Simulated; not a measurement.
# In2O3 (R-3c): Si_In, q = −1

Aim: the structure, spin and electronic states of Si_In in In2O3 (R-3c) with charge −1. The model is a cell of 80 host atoms with 1 In taken out and 1 Si put in.

Calculated with an electronic-structure code; plane-wave PAW DFT, r2SCAN; relaxation and single points of a defect supercell at fixed charge in a uniform background.

## (1) The structure

The cell holds 80 atoms: 31 In, 1 Si and 48 O. Cell: a = 11.607 Å, b = 11.607 Å, c = 11.607 Å, α = 56.7°, β = 56.7°, γ = 56.7°. It derives from In2O3 (space group R-3c). Nearest the centre at fractional (0.429, 0.429, 0.429): Si2 at 0.00 Å, O50 at 2.13 Å, O28 at 2.13 Å, O19 at 2.13 Å, O27 at 2.26 Å, O16 at 2.26 Å, O45 at 2.26 Å, In1 at 3.12 Å. The cell carries charge −1.

Screening for the image-charge correction: ε∞ = (5.22, 5.22, 4.98), ε0 = (12.14, 12.14, 15.15), computed on the host (DFPT, PBEsol, on the r2SCAN cell), and a cell off the functional's own equilibrium shifts the ionic part.

The cell's shortest repeat is 11.0 Å.

## (2) Relaxing the atoms, r2SCAN

Random displacements of about 0.05 Å break the site symmetry at the start, so that the relaxation can reach a distorted minimum if there is one. Forces are taken at one point at (¼, ¼, ¼). The cell holds 1 electron more than the neutral one, with a uniform background that keeps it neutral on the whole.

File qm1.relax/input.yaml:

```yaml
crystal:
  lattice:
    - [5.50869548, 3.18044685, 9.70899349]
    - [-5.50869548, 3.18044685, 9.70899349]
    - [0.0, -6.36089361, 9.70899352]
  atoms:
    - { symbol: In, position: [0.32146711, 0.32146711, 0.32146711] }
    - { symbol: Si, position: [0.42853289, 0.42853289, 0.42853289] }
    - { symbol: In, position: [0.17853289, 0.17853289, 0.17853289] }
    - { symbol: In, position: [0.07146711, 0.07146711, 0.07146711] }
    - { symbol: O, position: [0.02329444, 0.375, 0.22670556] }
    - { symbol: O, position: [0.375, 0.22670556, 0.02329444] }
    - { symbol: O, position: [0.22670556, 0.02329444, 0.375] }
    - { symbol: O, position: [0.47670556, 0.125, 0.27329444] }
    - { symbol: O, position: [0.27329444, 0.47670556, 0.125] }
    - { symbol: O, position: [0.125, 0.27329444, 0.47670556] }
    - { symbol: In, position: [0.32146711, 0.32146711, 0.82146711] }
    - { symbol: In, position: [0.42853289, 0.42853289, 0.92853289] }
    - { symbol: In, position: [0.17853289, 0.17853289, 0.67853289] }
    - { symbol: In, position: [0.07146711, 0.07146711, 0.57146711] }
    - { symbol: O, position: [0.02329444, 0.375, 0.72670556] }
    - { symbol: O, position: [0.375, 0.22670556, 0.52329444] }
    - { symbol: O, position: [0.22670556, 0.02329444, 0.875] }
    - { symbol: O, position: [0.47670556, 0.125, 0.77329444] }
    - { symbol: O, position: [0.27329444, 0.47670556, 0.625] }
    - { symbol: O, position: [0.125, 0.27329444, 0.97670556] }
    - { symbol: In, position: [0.32146711, 0.82146711, 0.32146711] }
    - { symbol: In, position: [0.42853289, 0.92853289, 0.42853289] }
    - { symbol: In, position: [0.17853289, 0.67853289, 0.17853289] }
    - { symbol: In, position: [0.07146711, 0.57146711, 0.07146711] }
    - { symbol: O, position: [0.02329444, 0.875, 0.22670556] }
    - { symbol: O, position: [0.375, 0.72670556, 0.02329444] }
    - { symbol: O, position: [0.22670556, 0.52329444, 0.375] }
    - { symbol: O, position: [0.47670556, 0.625, 0.27329444] }
    - { symbol: O, position: [0.27329444, 0.97670556, 0.125] }
    - { symbol: O, position: [0.125, 0.77329444, 0.47670556] }
    - { symbol: In, position: [0.32146711, 0.82146711, 0.82146711] }
    - { symbol: In, position: [0.42853289, 0.92853289, 0.92853289] }
    - { symbol: In, position: [0.17853289, 0.67853289, 0.67853289] }
    - { symbol: In, position: [0.07146711, 0.57146711, 0.57146711] }
    - { symbol: O, position: [0.02329444, 0.875, 0.72670556] }
    - { symbol: O, position: [0.375, 0.72670556, 0.52329444] }
    - { symbol: O, position: [0.22670556, 0.52329444, 0.875] }
    - { symbol: O, position: [0.47670556, 0.625, 0.77329444] }
    - { symbol: O, position: [0.27329444, 0.97670556, 0.625] }
    - { symbol: O, position: [0.125, 0.77329444, 0.97670556] }
    - { symbol: In, position: [0.82146711, 0.32146711, 0.32146711] }
    - { symbol: In, position: [0.92853289, 0.42853289, 0.42853289] }
    - { symbol: In, position: [0.67853289, 0.17853289, 0.17853289] }
    - { symbol: In, position: [0.57146711, 0.07146711, 0.07146711] }
    - { symbol: O, position: [0.52329444, 0.375, 0.22670556] }
    - { symbol: O, position: [0.875, 0.22670556, 0.02329444] }
    - { symbol: O, position: [0.72670556, 0.02329444, 0.375] }
    - { symbol: O, position: [0.97670556, 0.125, 0.27329444] }
    - { symbol: O, position: [0.77329444, 0.47670556, 0.125] }
    - { symbol: O, position: [0.625, 0.27329444, 0.47670556] }
    - { symbol: In, position: [0.82146711, 0.32146711, 0.82146711] }
    - { symbol: In, position: [0.92853289, 0.42853289, 0.92853289] }
    - { symbol: In, position: [0.67853289, 0.17853289, 0.67853289] }
    - { symbol: In, position: [0.57146711, 0.07146711, 0.57146711] }
    - { symbol: O, position: [0.52329444, 0.375, 0.72670556] }
    - { symbol: O, position: [0.875, 0.22670556, 0.52329444] }
    - { symbol: O, position: [0.72670556, 0.02329444, 0.875] }
    - { symbol: O, position: [0.97670556, 0.125, 0.77329444] }
    - { symbol: O, position: [0.77329444, 0.47670556, 0.625] }
    - { symbol: O, position: [0.625, 0.27329444, 0.97670556] }
    - { symbol: In, position: [0.82146711, 0.82146711, 0.32146711] }
    - { symbol: In, position: [0.92853289, 0.92853289, 0.42853289] }
    - { symbol: In, position: [0.67853289, 0.67853289, 0.17853289] }
    - { symbol: In, position: [0.57146711, 0.57146711, 0.07146711] }
    - { symbol: O, position: [0.52329444, 0.875, 0.22670556] }
    - { symbol: O, position: [0.875, 0.72670556, 0.02329444] }
    - { symbol: O, position: [0.72670556, 0.52329444, 0.375] }
    - { symbol: O, position: [0.97670556, 0.625, 0.27329444] }
    - { symbol: O, position: [0.77329444, 0.97670556, 0.125] }
    - { symbol: O, position: [0.625, 0.77329444, 0.47670556] }
    - { symbol: In, position: [0.82146711, 0.82146711, 0.82146711] }
    - { symbol: In, position: [0.92853289, 0.92853289, 0.92853289] }
    - { symbol: In, position: [0.67853289, 0.67853289, 0.67853289] }
    - { symbol: In, position: [0.57146711, 0.57146711, 0.57146711] }
    - { symbol: O, position: [0.52329444, 0.875, 0.72670556] }
    - { symbol: O, position: [0.875, 0.72670556, 0.52329444] }
    - { symbol: O, position: [0.72670556, 0.52329444, 0.875] }
    - { symbol: O, position: [0.97670556, 0.625, 0.77329444] }
    - { symbol: O, position: [0.77329444, 0.97670556, 0.625] }
    - { symbol: O, position: [0.625, 0.77329444, 0.97670556] }
  host:
    repeats: [2, 2, 2]
    atoms:
      - { symbol: In, position: [0.64293421, 0.64293421, 0.64293421] }
      - { symbol: In, position: [0.85706579, 0.85706579, 0.85706579] }
      # ... 8 more atoms of the perfect host
total_charge: -1
basis:
  ecutwfc: 500
  xc_grid: 2
hamiltonian:
  xc: r2scan
  pseudopotentials: { kind: paw, paw: { folder: soft_1 } }
kpoints:
  mp_grid: { grid: [1, 1, 1], shift: [0.25, 0.25, 0.25] }
scf:
  occupations: { method: fixed }
  max_iter: 100
output:
  forces: true
  charged_corrections:
    epsilon: [5.22, 5.22, 4.98]
    static_epsilon: [12.14, 12.14, 15.15]
    defect_position: [0.428533, 0.428533, 0.428533]
relax:
  f_tol: 0.02
  max_steps: 80
  random_displacement: { amplitude: 0.05, seed: 4597 }
checkpoint:
  write: "../qm1.relax.run"
  compress: false
  write_wavefunctions: true
  write_every: 100000
```

Launch:

```bash
> dft run input.yaml --threads 4 --pin off --max-ram 15073MiB --backend cpu --events-out ev --progress --plain --runs-dir out
```

Numbers of over 12 decimals in the logs are rounded to 6 here.

The log of the run:

```text
[... repeated set-up lines and file paths are left out, and long positions are rounded to six places ...]
Engine: dft, aarch64-unknown-linux-gnu
Pseudopotentials: kind: paw
Pseudopotential: In, paw, valence charge 13, recommended cutoff 500 eV (meta_gga), soft_1/In.paw
Pseudopotential: Si, paw, valence charge 4, recommended cutoff 500 eV (meta_gga), soft_1/Si.paw
Pseudopotential: O, paw, valence charge 6, recommended cutoff 500 eV (meta_gga), soft_1/O.paw
Functional definition: r2SCAN
  parameter k0 = 0.174
  parameter k1 = 0.065
  parameter a1 = 4.9479
  exchange = r2scan_x(k0 = k0, k1 = k1, a1 = a1)
  correlation = r2scan_c
Crystal: 80 atoms, lattice volume = 1020.616 Å³
Basis set: ecut = 500 eV, 25859 PW (Γ), exchange–correlation on 180×180×180 points (8 copies of the dense FFT grid, shifted against one another)
Bands: 428, of which v1, the nominal top of the filled ones, is band 348 counted from 1 (347 counted from 0)
Symmetry: 1 space group operations
k-points: 1
Non-local potential: In, projectors of the file, l = 0: 2, l = 1: 2, l = 2: 2, l = 3: 1
Non-local potential: Si, projectors of the file, l = 0: 2, l = 1: 2, l = 2: 1
Non-local potential: O, projectors of the file, l = 0: 2, l = 1: 2, l = 2: 1
PAW form: soft (Blöchl's): semilocal exchange-correlation on the pseudo side does not see the compensation charge
PAW frozen core: In, regenerated for the run's functional (the file was generated under x = pbe(κ = 0.804, μ = 0.219515), c = pbe(β = 0.066725))
PAW frozen core: Si, regenerated for the run's functional (the file was generated under x = pbe(κ = 0.804, μ = 0.219515), c = pbe(β = 0.066725))
PAW frozen core: O, regenerated for the run's functional (the file was generated under x = pbe(κ = 0.804, μ = 0.219515), c = pbe(β = 0.066725))
PAW one-centre angular grid: In, 590 points (default); XC on 160 Gauss nodes
PAW one-centre angular grid: Si, 302 points (default); XC on 160 Gauss nodes
PAW one-centre angular grid: O, 302 points (default); XC on 160 Gauss nodes
Initial density: superposition of atomic densities (chi_scale 0.1, normalization cell, long waves kept (reshape's long-wave potential 0.21 eV rms))
Initial wavefunctions: pseudopotential atomic-orbital guess
Functional: x = r2scan, c = r2scan; τ floored in thin density (d = 2e-4 eV/Å³)
SCF iter   1: F=—  HF=-201912.430660 eV  |F-HF|=—  |Δ(HF+E_count)|=         —  Δρ=7.18e-2  dr2=4.62e1  dr2_τ=3.75e0  ethr=3.10e-3  ⟨swp⟩=5.0  Hψ=1235  notcnv=0  defer=78
preconditioner: auto → Resta (q_TF=auto, 2.560 Å⁻¹)  ε∞=4.0  [insulator: Δε(μ)=1.810 eV  Ē_g=17.728 eV  n_scr=294 (ndim 8)  ℏωp=30.7 eV  f_vac=0.000  ε∞_Penn≈4.0]
SCF iter   2: F=—  HF=-201906.865276 eV  |F-HF|=—  |Δ(HF+E_count)|=    5.57e0  Δρ=3.74e-2  dr2=9.94e0  dr2_τ=5.07e-1  ethr=3.10e-3  ⟨swp⟩=3.0  Hψ=818  notcnv=0  defer=75
SCF iter   3: F=—  HF=-201906.458688 eV  |F-HF|=—  |Δ(HF+E_count)|=   4.07e-1  Δρ=1.05e-2  dr2=1.12e0  dr2_τ=1.25e-1  ethr=1.43e-3  ⟨swp⟩=4.0  Hψ=704  notcnv=0  defer=78
SCF iter   4: F=—  HF=-201906.361688 eV  |F-HF|=—  |Δ(HF+E_count)|=   9.70e-2  Δρ=4.64e-3  dr2=2.14e-1  dr2_τ=2.17e-2  ethr=1.61e-4  ⟨swp⟩=3.0  Hψ=705  notcnv=0  defer=78
SCF iter   5: F=—  HF=-201906.365681 eV  |F-HF|=—  |Δ(HF+E_count)|=   3.99e-3  Δρ=1.94e-3  dr2=4.05e-2  dr2_τ=3.71e-3  ethr=3.07e-5  ⟨swp⟩=3.0  Hψ=705  notcnv=0  defer=78
SCF iter   6: F=—  HF=-201906.362543 eV  |F-HF|=—  |Δ(HF+E_count)|=   3.14e-3  Δρ=5.68e-4  dr2=4.12e-3  dr2_τ=1.62e-4  ethr=5.82e-6  ⟨swp⟩=2.0  Hψ=611  notcnv=0  defer=78
SCF iter   7: F=—  HF=-201906.364853 eV  |F-HF|=—  |Δ(HF+E_count)|=   2.31e-3  Δρ=2.19e-4  dr2=6.95e-4  dr2_τ=3.69e-5  ethr=5.92e-7  ⟨swp⟩=2.0  Hψ=500  notcnv=0  defer=78
SCF iter   8: F=—  HF=-201906.364791 eV  |F-HF|=—  |Δ(HF+E_count)|=   6.19e-5  Δρ=7.46e-5  dr2=6.75e-5  dr2_τ=4.57e-6  ethr=9.99e-8  ⟨swp⟩=2.0  Hψ=696  notcnv=0  defer=78
SCF iter   9: F=—  HF=-201906.364798 eV  |F-HF|=—  |Δ(HF+E_count)|=   6.81e-6  Δρ=5.54e-5  dr2=2.56e-5  dr2_τ=2.93e-6  ethr=1.44e-9  ⟨swp⟩=4.0  Hψ=1273  notcnv=0
SCF iter  10: F=-201906.364794 eV  HF=-201906.364794 eV  |F-HF|=2.47e-8  |Δ(HF+E_count)|=   3.99e-6  Δρ=1.00e-5  dr2=9.48e-7  dr2_τ=7.38e-8  ethr=1.44e-9  ⟨swp⟩=4.0  Hψ=1266  notcnv=0
SCF 1 converged in 10 iterations: F = -201906.364794 eV  dr2 = 9.48e-7
  greatest PAW one-centre occupation: 0.990 electrons in one spin orbital (limit 2), on the In atom at site 40 (counted from 0), in its partial waves of l = 2
relax step   1: F+E_penalty+E_count = -201906.36479360 eV  Δ(F+E_penalty+E_count) = +0.000e0 eV  max|allowed force component| = 2.782e0 eV/Å  Δτ_max = 0.0000 Å  (10 SCF iters, dr2 threshold 1.00e-5 eV, accepted)
[... the SCF cycles and remarks between the steps are left out from here to the last step ...]
relax step   2: F+E_penalty+E_count = -201909.44370011 eV  Δ(F+E_penalty+E_count) = -3.079e0 eV  max|allowed force component| = 2.227e0 eV/Å  Δτ_max = 0.1976 Å  (7 SCF iters, dr2 threshold 1.00e-4 eV, accepted)
relax step   3: F+E_penalty+E_count = -201910.95684204 eV  Δ(F+E_penalty+E_count) = -1.513e0 eV  max|allowed force component| = 4.584e-1 eV/Å  Δτ_max = 0.1965 Å  (6 SCF iters, dr2 threshold 1.00e-4 eV, accepted)
relax step   4: F+E_penalty+E_count = -201911.19713934 eV  Δ(F+E_penalty+E_count) = -2.403e-1 eV  max|allowed force component| = 1.230e0 eV/Å  Δτ_max = 0.1423 Å  (7 SCF iters, dr2 threshold 1.31e-5 eV, accepted)
relax step   5: F+E_penalty+E_count = -201911.28890875 eV  Δ(F+E_penalty+E_count) = -9.177e-2 eV  max|allowed force component| = 2.172e-1 eV/Å  Δτ_max = 0.0715 Å  (5 SCF iters, dr2 threshold 9.45e-5 eV, accepted)
relax step   6: F+E_penalty+E_count = -201911.29266369 eV  Δ(F+E_penalty+E_count) = -3.755e-3 eV  max|allowed force component| = 5.982e-2 eV/Å  Δτ_max = 0.0201 Å  (6 SCF iters, dr2 threshold 2.95e-6 eV, accepted)
SCF iter   1: F=—  HF=-201911.291216 eV  |F-HF|=—  |Δ(HF+E_count)|=         —  Δρ=5.54e-4  dr2=1.99e-3  dr2_τ=1.43e-2  ethr=2.78e-6  ⟨swp⟩=5.0  Hψ=958  notcnv=0  defer=78
SCF iter   2: F=—  HF=-201911.292910 eV  |F-HF|=—  |Δ(HF+E_count)|=   1.69e-3  Δρ=2.46e-4  dr2=3.45e-4  dr2_τ=3.66e-5  ethr=2.86e-7  ⟨swp⟩=2.0  Hψ=814  notcnv=0  defer=78
SCF iter   3: F=—  HF=-201911.292929 eV  |F-HF|=—  |Δ(HF+E_count)|=   1.85e-5  Δρ=9.05e-5  dr2=8.08e-5  dr2_τ=8.79e-6  ethr=4.95e-8  ⟨swp⟩=2.0  Hψ=703  notcnv=0  defer=73
SCF iter   4: F=—  HF=-201911.294473 eV  |F-HF|=—  |Δ(HF+E_count)|=   1.54e-3  Δρ=3.83e-5  dr2=1.38e-5  dr2_τ=1.38e-6  ethr=1.16e-8  ⟨swp⟩=2.0  Hψ=703  notcnv=0  defer=73
SCF iter   5: F=—  HF=-201911.294474 eV  |F-HF|=—  |Δ(HF+E_count)|=   1.50e-6  Δρ=8.87e-6  dr2=8.66e-7  dr2_τ=7.03e-8  ethr=1.99e-9  ⟨swp⟩=2.0  Hψ=703  notcnv=0  defer=73
SCF iter   6: F=—  HF=-201911.294475 eV  |F-HF|=—  |Δ(HF+E_count)|=   2.44e-7  Δρ=6.16e-6  dr2=3.10e-7  dr2_τ=3.68e-8  ethr=1.24e-10  ⟨swp⟩=2.0  Hψ=703  notcnv=0  defer=73
SCF iter   7: F=-201911.294475 eV  HF=-201911.294475 eV  |F-HF|=9.31e-9  |Δ(HF+E_count)|=   1.84e-8  Δρ=1.77e-6  dr2=2.73e-8  dr2_τ=2.64e-9  ethr=1.44e-11  ⟨swp⟩=2.0  Hψ=1280  notcnv=0
SCF 7 converged in 7 iterations: F = -201911.294475 eV  dr2 = 2.73e-8
relax step   7: F+E_penalty+E_count = -201911.29447458 eV  Δ(F+E_penalty+E_count) = -1.811e-3 eV  max|allowed force component| = 1.413e-2 eV/Å  Δτ_max = 0.0077 Å  (7 SCF iters, accepted)
NSCF: frozen V_eff on 1 k-points
the band table was solved once a step of the walk had ended and its energy, with any forces and stress, was formed, with the checks that follow a solve (1662 applications of the Hamiltonian). They found nothing against the state; [...]
iter 1 solved again at ethr=3.96e-12 eV; its pass at ethr=3.10e-3 eV (dr2=2.76e-8 eV) is discarded
SCF iter   1: F=—  HF=-201911.294475 eV  |F-HF|=—  |Δ(HF+E_count)|=         —  Δρ=1.77e-6  dr2=2.74e-8  dr2_τ=2.64e-9  ethr=3.96e-12  ⟨swp⟩=2.0  Hψ=1538  notcnv=0
SCF iter   2: F=-201911.294475 eV  HF=-201911.294475 eV  |F-HF|=5.82e-10  |Δ(HF+E_count)|=  5.82e-11  Δρ=7.74e-7  dr2=5.86e-9  dr2_τ=6.01e-10  ethr=3.93e-12  ⟨swp⟩=3.0  Hψ=921  notcnv=0
SCF 8 converged in 2 iterations: F = -201911.294475 eV  dr2 = 5.86e-9
NSCF: frozen V_eff on 1 k-points
the band table was solved once a step of the walk had ended and its energy, with any forces and stress, was formed, with the checks that follow a solve (1189 applications of the Hamiltonian). They found nothing against the state; [...]
SCF converged after 2 iterations
Free energy (F): -201911.294475 eV
Harris-Foulkes:  -201911.294475 eV  (|F-HF|=5.82e-10)
Internal energy: -201911.294475 eV  (E = F + TS)
E sigma→0 (E₀):  -201911.294475 eV
Fermi energy:    10.471779 eV
--- Per-component energies (eV) ---
  E_band       = -283.966708
  E_kinetic    = 15036.054361
  E_local      = -44470.517643  (includes V_loc(G=0)·N_el)
  E_nonlocal   = 12743.785608
  E_hartree    = 17498.944167
  E_xc         = -7502.335119
  E_vxc        = -7831.448817  (∫ρ·V_xc dr)
  E_paw        = -139880.189841  (= ΣΔE_a)
  E_vpaw       = -11264.132203  (= ΣTr[D̂ρ^β])
  E_aug_tail   = 0.009935  (compensation charges beyond the density's cutoff)
  E_vtau       = 504.393577  (kinetic-family band-sum trace: ∫τ·v_τ [+ j·A + Jᵃ·Aᵃ] dr)
  E_ewald      = -55365.368373
  E_core_change = 28.322430  (= ΣΔE_core)
  E_smearing   = -0.000000  (= −TS)
  E_closure    = -0.000000  (closes the sum)
  E_deformation_potential = -17.520644  (in the stress; not in F)
  Σ components = -201911.294475   (vs F -201911.294475, Δ=0.00e0)
--- Forces (eV/Å), atoms counted from 1 ---
  atom   1  In    -0.00010215     0.00006228     0.00191337
  atom   2  Si     0.00032131    -0.00021672    -0.01412686
  [... 13 atoms left out ...]
  atom  16  O     -0.00017526    -0.00457133    -0.00177747
  [... 2 atoms left out ...]
  atom  19  O      0.00319314    -0.00654797     0.00961644
  [... 7 atoms left out ...]
  atom  27  O     -0.00470861     0.00210038    -0.00119343
  atom  28  O     -0.00787040     0.00011330     0.00981791
  [... 5 atoms left out ...]
  atom  34  In     0.00775322     0.00343514     0.00166019
  [... 10 atoms left out ...]
  atom  45  O      0.00501911     0.00258596    -0.00212856
  [... 4 atoms left out ...]
  atom  50  O      0.00274671     0.00696384     0.00979019
  [... 13 atoms left out ...]
  atom  64  In    -0.00059357    -0.00777961     0.00129676
  [... 16 atoms left out ...]
  max |Σ_I F_I| component: 7.41e-4 eV/Å
--- Charged-cell corrections in eV (Makov–Payne, q = -1.000 e, ε = [12.140, 12.140, 15.150]) ---
  F (periodic)     = -201911.294475  (uncorrected; the corrections below are reported, never added to it)
  E_corr1          = +0.158000  (monopole, q²α_M/2ε̄L, of the cell on which ε is isotropic)
  F Makov-Payne    = -201911.136475  (F + E_corr1; no measured alignment; for a localised charge, not one spread in a band: unchecked)
  no potential alignment in this run, which stands beside a crystal: run the host's input off dft write-host-input, and read the two finished runs by dft place-levels (neither reads a slab, a wire or a sheet, whose cell leaves a vacuum)
--- Band table (eV) ---
  k-point 0: bands = ["-10.6291", "-10.0186", "-9.7835", "-9.7483", [... 420 left out ...] "19.5257", "19.6764", "19.6951", "19.7613"]
--- Relaxed structure (7 steps of the walk, 7 accepted, 0 SCFs on fresh bases) ---
  F+E_penalty+E_count = -201911.29447458 eV   max|allowed force component| = 1.413e-2 eV/Å
  atoms:
    - { symbol: In, position: [0.320438, 0.320039, 0.319580] }
    - { symbol: Si, position: [0.423549, 0.423122, 0.422661] }
    [... 13 atoms left out ...]
    - { symbol: O, position: [0.374386, 0.247047, 0.515200] }
    [... 2 atoms left out ...]
    - { symbol: O, position: [0.304775, 0.462894, 0.588292] }
    [... 7 atoms left out ...]
    - { symbol: O, position: [0.247463, 0.515656, 0.373510] }
    - { symbol: O, position: [0.463320, 0.588758, 0.303900] }
    [... 5 atoms left out ...]
    - { symbol: In, position: [0.079822, 0.569616, 0.566758] }
    [... 10 atoms left out ...]
    - { symbol: O, position: [0.516058, 0.373986, 0.246613] }
    [... 4 atoms left out ...]
    - { symbol: O, position: [0.589185, 0.304332, 0.462450] }
    [... 13 atoms left out ...]
    - { symbol: In, position: [0.570022, 0.567230, 0.078959] }
    [... 16 atoms left out ...]
```

Elapsed: 5.9 min, on 4 threads of Arm Neoverse V1, shared host; peak memory 3.7 GiB.

Relaxation path:

```
step  energy less that of the first step (eV)  largest force component (eV/Å)
   1                                   0.0000                          2.7818
   2                                  -3.0789                          2.2273
   3                                  -4.5920                          0.4584
   4                                  -4.8323                          1.2295
   5                                  -4.9241                          0.2172
   6                                  -4.9279                          0.0598
   7                                  -4.9297                          0.0141
```

The atoms that moved most (Å, from the sites as typed, ahead of the random displacement, the mean shift of all atoms taken out):

```
atom      dx      dy      dz  length
 O19   0.247   0.285  -0.186   0.421
 O28   0.124  -0.357  -0.186   0.421
 O50  -0.371   0.071  -0.186   0.421
 O45  -0.037  -0.157   0.112   0.196
 O27   0.154   0.047   0.111   0.196
 O16  -0.118   0.110   0.111   0.196
 Si2   0.000   0.000  -0.159   0.159
In11  -0.019   0.102  -0.060   0.119
```

The largest force component ends at 0.0141 eV/Å, within the tolerance of 0.02 eV/Å. The energy fell by 4.93 eV, counted from the randomly displaced start.

Neighbours of Si2 at the end:

```
atom  distance (Å)
 O19         1.781
 O28         1.781
 O50         1.781
 O45         1.962
 O16         1.963
 O27         1.963
 In1         3.003
In64         3.153
In54         3.153
In34         3.153
```

[end of part 1 of 2]

[Logs are printed without paths, hosts, clocks, repeated set-up lines and the standing remarks that a program may print on its own settings, such as how far it seeks lower states.]

[Hosts, paths, dates, database ids (printed as entryN), source tags and the programs' standing remarks are cut or masked in the printed files.]

[A defect's name tells the site on which it was built; relaxed atoms can leave that site.]

[For some hosts the program warned that the k-mesh of the response run may be too coarse for force constants and the static dielectric constant; such warnings are not shown here.]
